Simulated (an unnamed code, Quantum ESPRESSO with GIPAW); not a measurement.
# 19F and 71Ga NMR of K3GaF6, calculated

What would the 19F NMR spectrum of K3GaF6 look like, and which site gives which line?

Program: Quantum ESPRESSO with GIPAW 8.0dev (patched build). Level of theory: DFT, PBE, plane-wave PAW (pslibrary 1.0.0 recipes), scalar-relativistic, GIPAW; a patched development version of the program. Results are calculated unless marked as measured.

## 1. The starting structure

Symmetry: Fm-3m, No. 225, cubic system. The conventional cell has a = 8.665 Å, b = 8.665 Å, c = 8.665 Å, α = 90.00°, β = 90.00°, γ = 90.00°. Nearest to Ga lie 6 F at 1.82 Å. K has 6 F at 2.51 Å nearest. Nearest to K lie 12 F at 3.08 Å. Nearest to F lie 1 Ga at 1.82 Å and 5 K at 2.51 to 3.08 Å. Farther neighbours and most contacts between anions are not listed.

Structure file:

```cif
data_structure
_symmetry_space_group_name_H-M 'Fm-3m'
_symmetry_Int_Tables_number 225
_cell_length_a 8.6649
_cell_length_b 8.6649
_cell_length_c 8.6649
_cell_angle_alpha 90.000
_cell_angle_beta 90.000
_cell_angle_gamma 90.000
_cell_volume 650.56
loop_
_atom_site_label
_atom_site_type_symbol
_atom_site_symmetry_multiplicity
_atom_site_Wyckoff_symbol
_atom_site_fract_x
_atom_site_fract_y
_atom_site_fract_z
_atom_site_occupancy
Ga1 Ga 4 b 0.50000 0.00000 0.00000 1
K1 K 4 a 0.00000 0.00000 0.00000 1
K2 K 8 c 0.25000 0.25000 0.75000 1
F1 F 24 e 0.00000 0.00000 0.70980 1
```

The cell is an entry of the Crystallography Open Database; it need not be the form that is stable at ambient conditions.

## 2. Ground state

First the ground state. The response equations take the occupied wavefunctions as exact, so conv_thr is set much tighter than for an energy. No empty states are asked for: the response is solved without them. The mesh has a spacing of 0.42 Å⁻¹ at most. The PAW files were made with ld1.x from the pslibrary 1.0.0 recipes, with GIPAW reconstruction switched on.

The input, scf.in:

```
&control
  calculation = 'scf'
  prefix = 'x'
  outdir = './tmp/'
  pseudo_dir = './'
/
&system
  ibrav = 0
  nat = 10
  ntyp = 3
  ecutwfc = 70
  ecutrho = 420
  nbnd = 41
/
&electrons
  conv_thr = 1.0d-10
  mixing_beta = 0.7
  electron_maxstep = 100
/
ATOMIC_SPECIES
  Ga 69.723 Ga.pbe-dn-kjpaw_psl.1.0.0-gipaw.UPF
  K 39.098 K.pbe-spn-kjpaw_psl.1.0.0-gipaw.UPF
  F 18.998 F.pbe-n-kjpaw_psl.1.0.0-gipaw.UPF
CELL_PARAMETERS angstrom
  0.00000000 4.33245000 4.33245000
  4.33245000 0.00000000 4.33245000
  4.33245000 4.33245000 0.00000000
ATOMIC_POSITIONS crystal
  Ga 0.50000000 0.50000000 0.50000000
  K 0.00000000 0.00000000 0.00000000
  K 0.75000000 0.75000000 0.75000000
  K 0.25000000 0.25000000 0.25000000
  F 0.70980000 0.70980000 0.29020000
  F 0.29020000 0.29020000 0.70980000
  F 0.70980000 0.29020000 0.70980000
  F 0.29020000 0.70980000 0.70980000
  F 0.29020000 0.70980000 0.29020000
  F 0.70980000 0.29020000 0.29020000
K_POINTS automatic
  3 3 3 0 0 0
```

The run is started by

```bash
$ mpirun -np 4 pw.x -nk 4 -in scf.in > scf.out
```

The log of the run:

```text
[...]
as large as its charge; the limit is 4.5
     Functions over the limit replaced by smooth ones with the moment of the charge, as mend_augmentation asks: 1
     This moves results (see INPUT_PW). Waves and levels in the save fit builds from 8.0dev_s219 on
     using ibrav=0 with symmetry is DISCOURAGED, use correct ibrav instead

     bravais-lattice index     =            0
     lattice parameter (alat)  =      11.5784  a.u.
     unit-cell volume          =    1097.5575 (a.u.)^3
     number of atoms/cell      =           10
     number of atomic types    =            3
     number of electrons       =        82.00
     number of Kohn-Sham states=           41
     kinetic-energy cutoff     =      70.0000  Ry
     charge density cutoff     =     420.0000  Ry
     scf convergence threshold =      1.0E-10
     mixing beta               =       0.7000
     number of iterations used =            8  plain     mixing
     Exchange-correlation= SLA-PW-PBX-PBC
                           (   1   4   3   4   0   0   0)
[...]
Ga               13.00    69.72300     Ga( 1.00)
     K                 9.00    39.09800     K ( 1.00)
     F                 7.00    18.99800     F ( 1.00)

     48 Sym. Ops., with inversion, found
[...]
number of k points=     4
[...]
Dense  grid:   159733 G-vectors     FFT dimensions: (  75,  75,  75)

     Smooth grid:    87027 G-vectors     FFT dimensions: (  64,  64,  64)

     Initial potential from superposition of free atoms

     starting charge      81.9406, renormalised to      82.0000
     Starting wfcs are   57 randomized atomic wfcs

     Self-consistent Calculation

     iteration #  1     ecut=    70.00 Ry     beta= 0.70
     Davidson diagonalization with overlap
     ethr =  1.00E-02,  avg # of iterations =  2.0

     total energy              =    -973.31807489 Ry
     estimated scf accuracy    <       1.34736994 Ry

     iteration #  2     ecut=    70.00 Ry     beta= 0.70
     Davidson diagonalization with overlap
     ethr =  1.64E-03,  avg # of iterations =  5.5

     total energy              =    -973.92291490 Ry
     estimated scf accuracy    <       1.61226389 Ry

     iteration #  3     ecut=    70.00 Ry     beta= 0.70
     Davidson diagonalization with overlap
     ethr =  1.64E-03,  avg # of iterations =  2.0

     total energy              =    -974.18304041 Ry
     estimated scf accuracy    <       0.08396096 Ry

[...]
total energy              =    -974.20232691 Ry
[...]
iteration # 13     ecut=    70.00 Ry     beta= 0.70
     Davidson diagonalization with overlap
     ethr =  3.53E-12,  avg # of iterations =  2.5

     total energy              =    -974.20232691 Ry
     estimated scf accuracy    <          2.0E-09 Ry

     iteration # 14     ecut=    70.00 Ry     beta= 0.70
     Davidson diagonalization with overlap
     ethr =  2.38E-12,  avg # of iterations =  5.0

     End of self-consistent calculation
     [one-electron energies left out]

!    total energy              =    -974.20232691 Ry
     total all-electron energy =     -8700.559477 Ry
     estimated scf accuracy    <          2.3E-11 Ry

     The total energy is the sum of the following terms:
     one-electron contribution =    -393.61893808 Ry
     hartree contribution      =     251.44398626 Ry
     xc contribution           =    -130.87374303 Ry
     ewald contribution        =    -354.73855308 Ry
     one-center paw contrib.   =    -346.41507899 Ry

     convergence has been achieved in  14 iterations
[...]
JOB DONE.
```

Elapsed: 38 s, on 4 MPI ranks of Arm Neoverse V1, shared host; peak memory 1.2 GiB; 2.6 min of CPU time.

It converged in 14 cycles to an estimated accuracy of 2e-11 Ry, on 4 irreducible k-points.

## 3. Magnetic response

A uniform field breaks periodicity, so gipaw.x applies it as a wave of small q and takes the limit. It solves for the first-order states, builds the induced current and gets the field at each nucleus by Biot–Savart; the PAW spheres add what the smooth waves miss near the nuclei. pawproj makes the reconstruction use the PAW data sets' own projectors.

The input, nmr.in:

```
&inputgipaw
  job = 'nmr'
  prefix = 'x'
  tmp_dir = './tmp/'
  restart_mode = 'from_scratch'
  verbosity = 'low'
  q_gipaw = 0.01
  spline_ps = .true.
  conv_threshold = 1.0d-14
  use_nmr_macroscopic_shape = .true.
  pawproj(1) = .true.
  pawproj(2) = .true.
  pawproj(3) = .true.
/
```

The run is started by

```bash
$ mpirun -np 4 gipaw.x -nk 4 -in nmr.in > nmr.out
```

The log of the run:

```text
[banner, memory and clock lines left out]
[a note of our patched build left out]

     Parallelizing q-star over 1 images

     IMPORTANT: XC functional enforced from input :
     Exchange-correlation= PBE
                           (   1   4   3   4   0   0   0)
     Any further DFT definition will be discarded
     Please, verify this is what you really want

     In Ga.pbe-dn-kjpaw_psl.1.0.0-gipaw.UPF the largest augmentation function (projectors 3 and 5, L = 1) is 5.5 times
     as large as its charge; the limit is 4.5
     Functions over the limit replaced by smooth ones with the moment of the charge, as in the saved run: 1
[...]
projs nearly linearly dependent: l=0  n1,n2= 1, 2  s=  0.99585241
[...]
alpha_pv=     53.3081 eV

     spline_ps is .false., expect some extrapolation errors

     q-space interpolation up to    84.00 Rydberg

     GIPAW job: nmr
     NMR macroscopic correction: yes
             0.6667          0.0000          0.0000
             0.0000          0.6667          0.0000
             0.0000          0.0000          0.6667
[...]
Computing the magnetic susceptibility     isolve=0    ethr=  0.1000E-13
     Starting from scratch
     k-point #    1 of     1      pool #  1    cpu time:       3.4
     cdiaghg: 5 of 72 basis vectors are nearly dependent and left out; further cases are not reported
     cdiaghg: 8 of 77 basis vectors are nearly dependent and left out; further cases are not reported
     cdiaghg: 6 of 72 basis vectors are nearly dependent and left out; further cases are not reported

     End of magnetic susceptibility calculation

     f-sum rule (1st term):
           -68.7976          0.0000         -0.0000
             0.0000        -68.7976         -0.0000
            -0.0000         -0.0000        -68.7976

     f-sum rule (2nd term):
            -2.5643          0.0000          0.0000
             0.0000         -2.5643          0.0000
             0.0000          0.0000         -2.5643

     f-sum rule (should be   -71.3602):
           -71.3619          0.0000          0.0000
             0.0000        -71.3619         -0.0000
            -0.0000         -0.0000        -71.3619

[... susceptibilities left out ...]
     Contributions to the NMR chemical shifts: -------------------------------

     Macroscopic shape contribution in ppm:                    5.68
             5.6780          0.0000          0.0000
             0.0000          5.6780          0.0000
             0.0000          0.0000          5.6780

     Core contribution in ppm:

     Atom  1  Ga  pos: (  0.707107  0.707107  0.707107)  core sigma:        2363.10
     Atom  2  K   pos: (  0.000000  0.000000  0.000000)  core sigma:        1193.41
     Atom  3  K   pos: (  1.060660  1.060660  1.060660)  core sigma:        1193.41
     Atom  4  K   pos: (  0.353553  0.353553  0.353553)  core sigma:        1193.41
     Atom  5  F   pos: (  0.707107  0.707107  1.003809)  core sigma:         306.42
     Atom  6  F   pos: (  0.707107  0.707107  0.410405)  core sigma:         306.42
     Atom  7  F   pos: (  0.707107  1.003809  0.707107)  core sigma:         306.42
     Atom  8  F   pos: (  1.003809  0.707107  0.707107)  core sigma:         306.42
     Atom  9  F   pos: (  0.707107  0.410405  0.707107)  core sigma:         306.42
     Atom 10  F   pos: (  0.410405  0.707107  0.707107)  core sigma:         306.42

     Bare contribution in ppm:

     Atom  1  Ga  pos: (  0.707107  0.707107  0.707107)  bare sigma:        -301.49
[...]
Atom  2  K   pos: (  0.000000  0.000000  0.000000)  bare sigma:         117.61
[...]
Atom  3  K   pos: (  1.060660  1.060660  1.060660)  bare sigma:         127.72
[...]
Atom  4  K   pos: (  0.353553  0.353553  0.353553)  bare sigma:         127.72
[...]
Atom  5  F   pos: (  0.707107  0.707107  1.003809)  bare sigma:          93.67
[...]
Atom  6  F   pos: (  0.707107  0.707107  0.410405)  bare sigma:          93.67
[...]
Atom  7  F   pos: (  0.707107  1.003809  0.707107)  bare sigma:          93.67
[...]
Atom  8  F   pos: (  1.003809  0.707107  0.707107)  bare sigma:          93.67
[...]
Atom  9  F   pos: (  0.707107  0.410405  0.707107)  bare sigma:          93.67
[...]
Atom 10  F   pos: (  0.410405  0.707107  0.707107)  bare sigma:          93.67
[...]
Diamagnetic contribution in ppm:

     Atom  1  Ga  pos: (  0.707107  0.707107  0.707107)  dia sigma:         249.48
[...]
Atom  2  K   pos: (  0.000000  0.000000  0.000000)  dia sigma:          -4.06
[...]
Atom  3  K   pos: (  1.060660  1.060660  1.060660)  dia sigma:          -4.07
[...]
Atom  4  K   pos: (  0.353553  0.353553  0.353553)  dia sigma:          -4.07
[...]
Atom  5  F   pos: (  0.707107  0.707107  1.003809)  dia sigma:          43.14
[...]
Atom  6  F   pos: (  0.707107  0.707107  0.410405)  dia sigma:          43.14
[...]
Atom  7  F   pos: (  0.707107  1.003809  0.707107)  dia sigma:          43.14
[...]
Atom  8  F   pos: (  1.003809  0.707107  0.707107)  dia sigma:          43.14
[...]
Atom  9  F   pos: (  0.707107  0.410405  0.707107)  dia sigma:          43.14
[...]
Atom 10  F   pos: (  0.410405  0.707107  0.707107)  dia sigma:          43.14
[...]
Paramagnetic contribution in ppm:

     Atom  1  Ga  pos: (  0.707107  0.707107  0.707107)  para sigma:       -1634.20
[...]
Atom  2  K   pos: (  0.000000  0.000000  0.000000)  para sigma:        -237.74
[...]
Atom  3  K   pos: (  1.060660  1.060660  1.060660)  para sigma:        -176.99
[...]
Atom  4  K   pos: (  0.353553  0.353553  0.353553)  para sigma:        -176.99
[...]
Atom  5  F   pos: (  0.707107  0.707107  1.003809)  para sigma:         144.65
[...]
Atom  6  F   pos: (  0.707107  0.707107  0.410405)  para sigma:         144.65
[...]
Atom  7  F   pos: (  0.707107  1.003809  0.707107)  para sigma:         144.65
[...]
Atom  8  F   pos: (  1.003809  0.707107  0.707107)  para sigma:         144.65
[...]
Atom  9  F   pos: (  0.707107  0.410405  0.707107)  para sigma:         144.65
[...]
Atom 10  F   pos: (  0.410405  0.707107  0.707107)  para sigma:         144.65
[...]
Paramagnetic US occ-occ contribution in ppm:

     Atom  1  Ga  pos: (  0.707107  0.707107  0.707107)  para_oo sigma:          -7.28
[...]
Atom  2  K   pos: (  0.000000  0.000000  0.000000)  para_oo sigma:          -3.14
[...]
Atom  3  K   pos: (  1.060660  1.060660  1.060660)  para_oo sigma:          -0.50
[...]
Atom  4  K   pos: (  0.353553  0.353553  0.353553)  para_oo sigma:          -0.50
[...]
Atom  5  F   pos: (  0.707107  0.707107  1.003809)  para_oo sigma:           3.36
[...]
Atom  6  F   pos: (  0.707107  0.707107  0.410405)  para_oo sigma:           3.36
[...]
Atom  7  F   pos: (  0.707107  1.003809  0.707107)  para_oo sigma:           3.36
[...]
Atom  8  F   pos: (  1.003809  0.707107  0.707107)  para_oo sigma:           3.36
[...]
Atom  9  F   pos: (  0.707107  0.410405  0.707107)  para_oo sigma:           3.36
[...]
Atom 10  F   pos: (  0.410405  0.707107  0.707107)  para_oo sigma:           3.36
[...]
Paramagnetic US L_R Q_R contribution in ppm:

     Atom  1  Ga  pos: (  0.707107  0.707107  0.707107)  para_lq sigma:         982.69
[...]
Atom  2  K   pos: (  0.000000  0.000000  0.000000)  para_lq sigma:         100.21
[...]
Atom  3  K   pos: (  1.060660  1.060660  1.060660)  para_lq sigma:         108.04
[...]
Atom  4  K   pos: (  0.353553  0.353553  0.353553)  para_lq sigma:         108.04
[...]
Atom  5  F   pos: (  0.707107  0.707107  1.003809)  para_lq sigma:        -281.85
[...]
Atom  6  F   pos: (  0.707107  0.707107  0.410405)  para_lq sigma:        -281.85
[...]
Atom  7  F   pos: (  0.707107  1.003809  0.707107)  para_lq sigma:        -281.85
[...]
Atom  8  F   pos: (  1.003809  0.707107  0.707107)  para_lq sigma:        -281.85
[...]
Atom  9  F   pos: (  0.707107  0.410405  0.707107)  para_lq sigma:        -281.85
[...]
Atom 10  F   pos: (  0.410405  0.707107  0.707107)  para_lq sigma:        -281.85
[...]
Total NMR chemical shifts in ppm: ---------------------------------------
     (adopting the Simpson convention for anisotropy and asymmetry)-----------

     Atom  1  Ga  pos: (  0.707107  0.707107  0.707107)  Total sigma:        1657.98
          1657.9770         -0.0000         -0.0000
            -0.0000       1657.9770          0.0000
            -0.0000          0.0000       1657.9770

     Ga      1    anisotropy:      0.00    eta:    0.0000
[...]
Atom  2  K   pos: (  0.000000  0.000000  0.000000)  Total sigma:        1171.97
          1171.9668         -0.0000         -0.0000
            -0.0000       1171.9668         -0.0000
            -0.0000         -0.0000       1171.9668

     K       2    anisotropy:      0.00    eta:    0.0000
[...]
Atom  3  K   pos: (  1.060660  1.060660  1.060660)  Total sigma:        1253.30
          1253.2954          0.0000         -0.0000
             0.0000       1253.2954         -0.0000
            -0.0000          0.0000       1253.2954

     K       3    anisotropy:      0.00    eta:    0.0000
[...]
Atom  4  K   pos: (  0.353553  0.353553  0.353553)  Total sigma:        1253.30
[... its tensor is left out ...]
     Atom  5  F   pos: (  0.707107  0.707107  1.003809)  Total sigma:         315.06
           285.8167          0.0000         -0.0000
            -0.0000        285.8167          0.0000
            -0.0000         -0.0000        373.5424

     F       5    anisotropy:     87.73    eta:    0.0000
[...]
Atom  6  F   pos: (  0.707107  0.707107  0.410405)  Total sigma:         315.06
[... its tensor is left out ...]
     Atom  7  F   pos: (  0.707107  1.003809  0.707107)  Total sigma:         315.06
[... its tensor is left out ...]
     Atom  8  F   pos: (  1.003809  0.707107  0.707107)  Total sigma:         315.06
[... its tensor is left out ...]
     Atom  9  F   pos: (  0.707107  0.410405  0.707107)  Total sigma:         315.06
[... its tensor is left out ...]
     Atom 10  F   pos: (  0.410405  0.707107  0.707107)  Total sigma:         315.06
[... its tensor is left out ...]
```

Run time: 6.8 min. Hardware: 4 MPI ranks; peak memory 1.7 GiB; 27 min of CPU time.

The f-sum rule is met to 0.0017 of 71.4 (0.002 %). Converged shieldings require that this miss be small, but a small miss does not prove them. This build smooths some augmentation functions of the files as it reads them, which, it says, moves results; by how much was not measured here.

From the symmetric part of each tensor, with principal values σ11 ≤ σ22 ≤ σ33: σ_iso is their mean, the span is σ33 − σ11 and the skew 3(σ_iso − σ22)/span. (gipaw.x prints an anisotropy in another convention.)

| site | atom no. | atoms in cell | σ_iso (ppm) | span (ppm) | skew |
| --- | --- | --- | --- | --- | --- |
| Ga | 1 | 1 | 1652 | 0 | - |
| K(1) | 2 | 1 | 1166.3 | 0.0 | - |
| K(2) | 3 | 2 | 1247.6 | 0.0 | - |
| F | 5 | 6 | 309.4 | 87.7 | 1.00 |

The printed totals hold a macroscopic shape term of 5.7 ppm, which is taken off the shieldings here and below (some reference lines add a sphere's term back, as they say). It is the term of a spherical sample, from the valence susceptibility, a rough estimate, since the susceptibility converges slowly and lacks part of the PAW terms. Differences within the crystal don't depend on it, but shieldings of different compounds can't be compared to better than a few ppm without it.

Ga, K(1) and K(2) sit on cubic site symmetry, where the tensor must be isotropic. An axis of order three or more runs through F, so two principal values coincide and the skew is ±1. In this run the largest span is that of F (site symmetry 4mm), with principal values 280.1, 280.1 and 367.9 ppm. On F the most shielded direction lies along its short bond to Ga: a field along the bond can't mix the bonding orbital with those across it, so the paramagnetic term is smallest there.

How the isotropic values are made up (ppm). The core part is that of the free atom's core; bare is the current of the smooth valence states; the last two are what the PAW spheres add to the diamagnetic and the paramagnetic current:

| site | core | bare | reconstruction, dia | reconstruction, para |
| --- | --- | --- | --- | --- |
| Ga | 2363.1 | -301.5 | 249.5 | -658.8 |
| K(1) | 1193.4 | 117.6 | -4.1 | -140.7 |
| K(2) | 1193.4 | 127.7 | -4.1 | -69.4 |
| F | 306.4 | 93.7 | 43.1 | -133.8 |

The quadrupolar nuclei (71Ga and 39K) sit on sites where the field gradient vanishes by symmetry, so they have no quadrupolar coupling.

(Continued in part 2 of 2.)

[Banner, clock, file and message-heading lines were taken out of the pw.x and gipaw.x logs.]

[Logs are printed without paths, hosts, clocks, repeated set-up lines and the standing remarks that a program may print on its own settings, such as how far it seeks lower states.]

[Hosts, paths, dates, database ids (printed as entryN), source tags and the programs' standing remarks are cut or masked in the printed files.]

[Where no reference line passes its bar on scatter, no shift is given, so a measured shift of this compound may stand uncompared.]
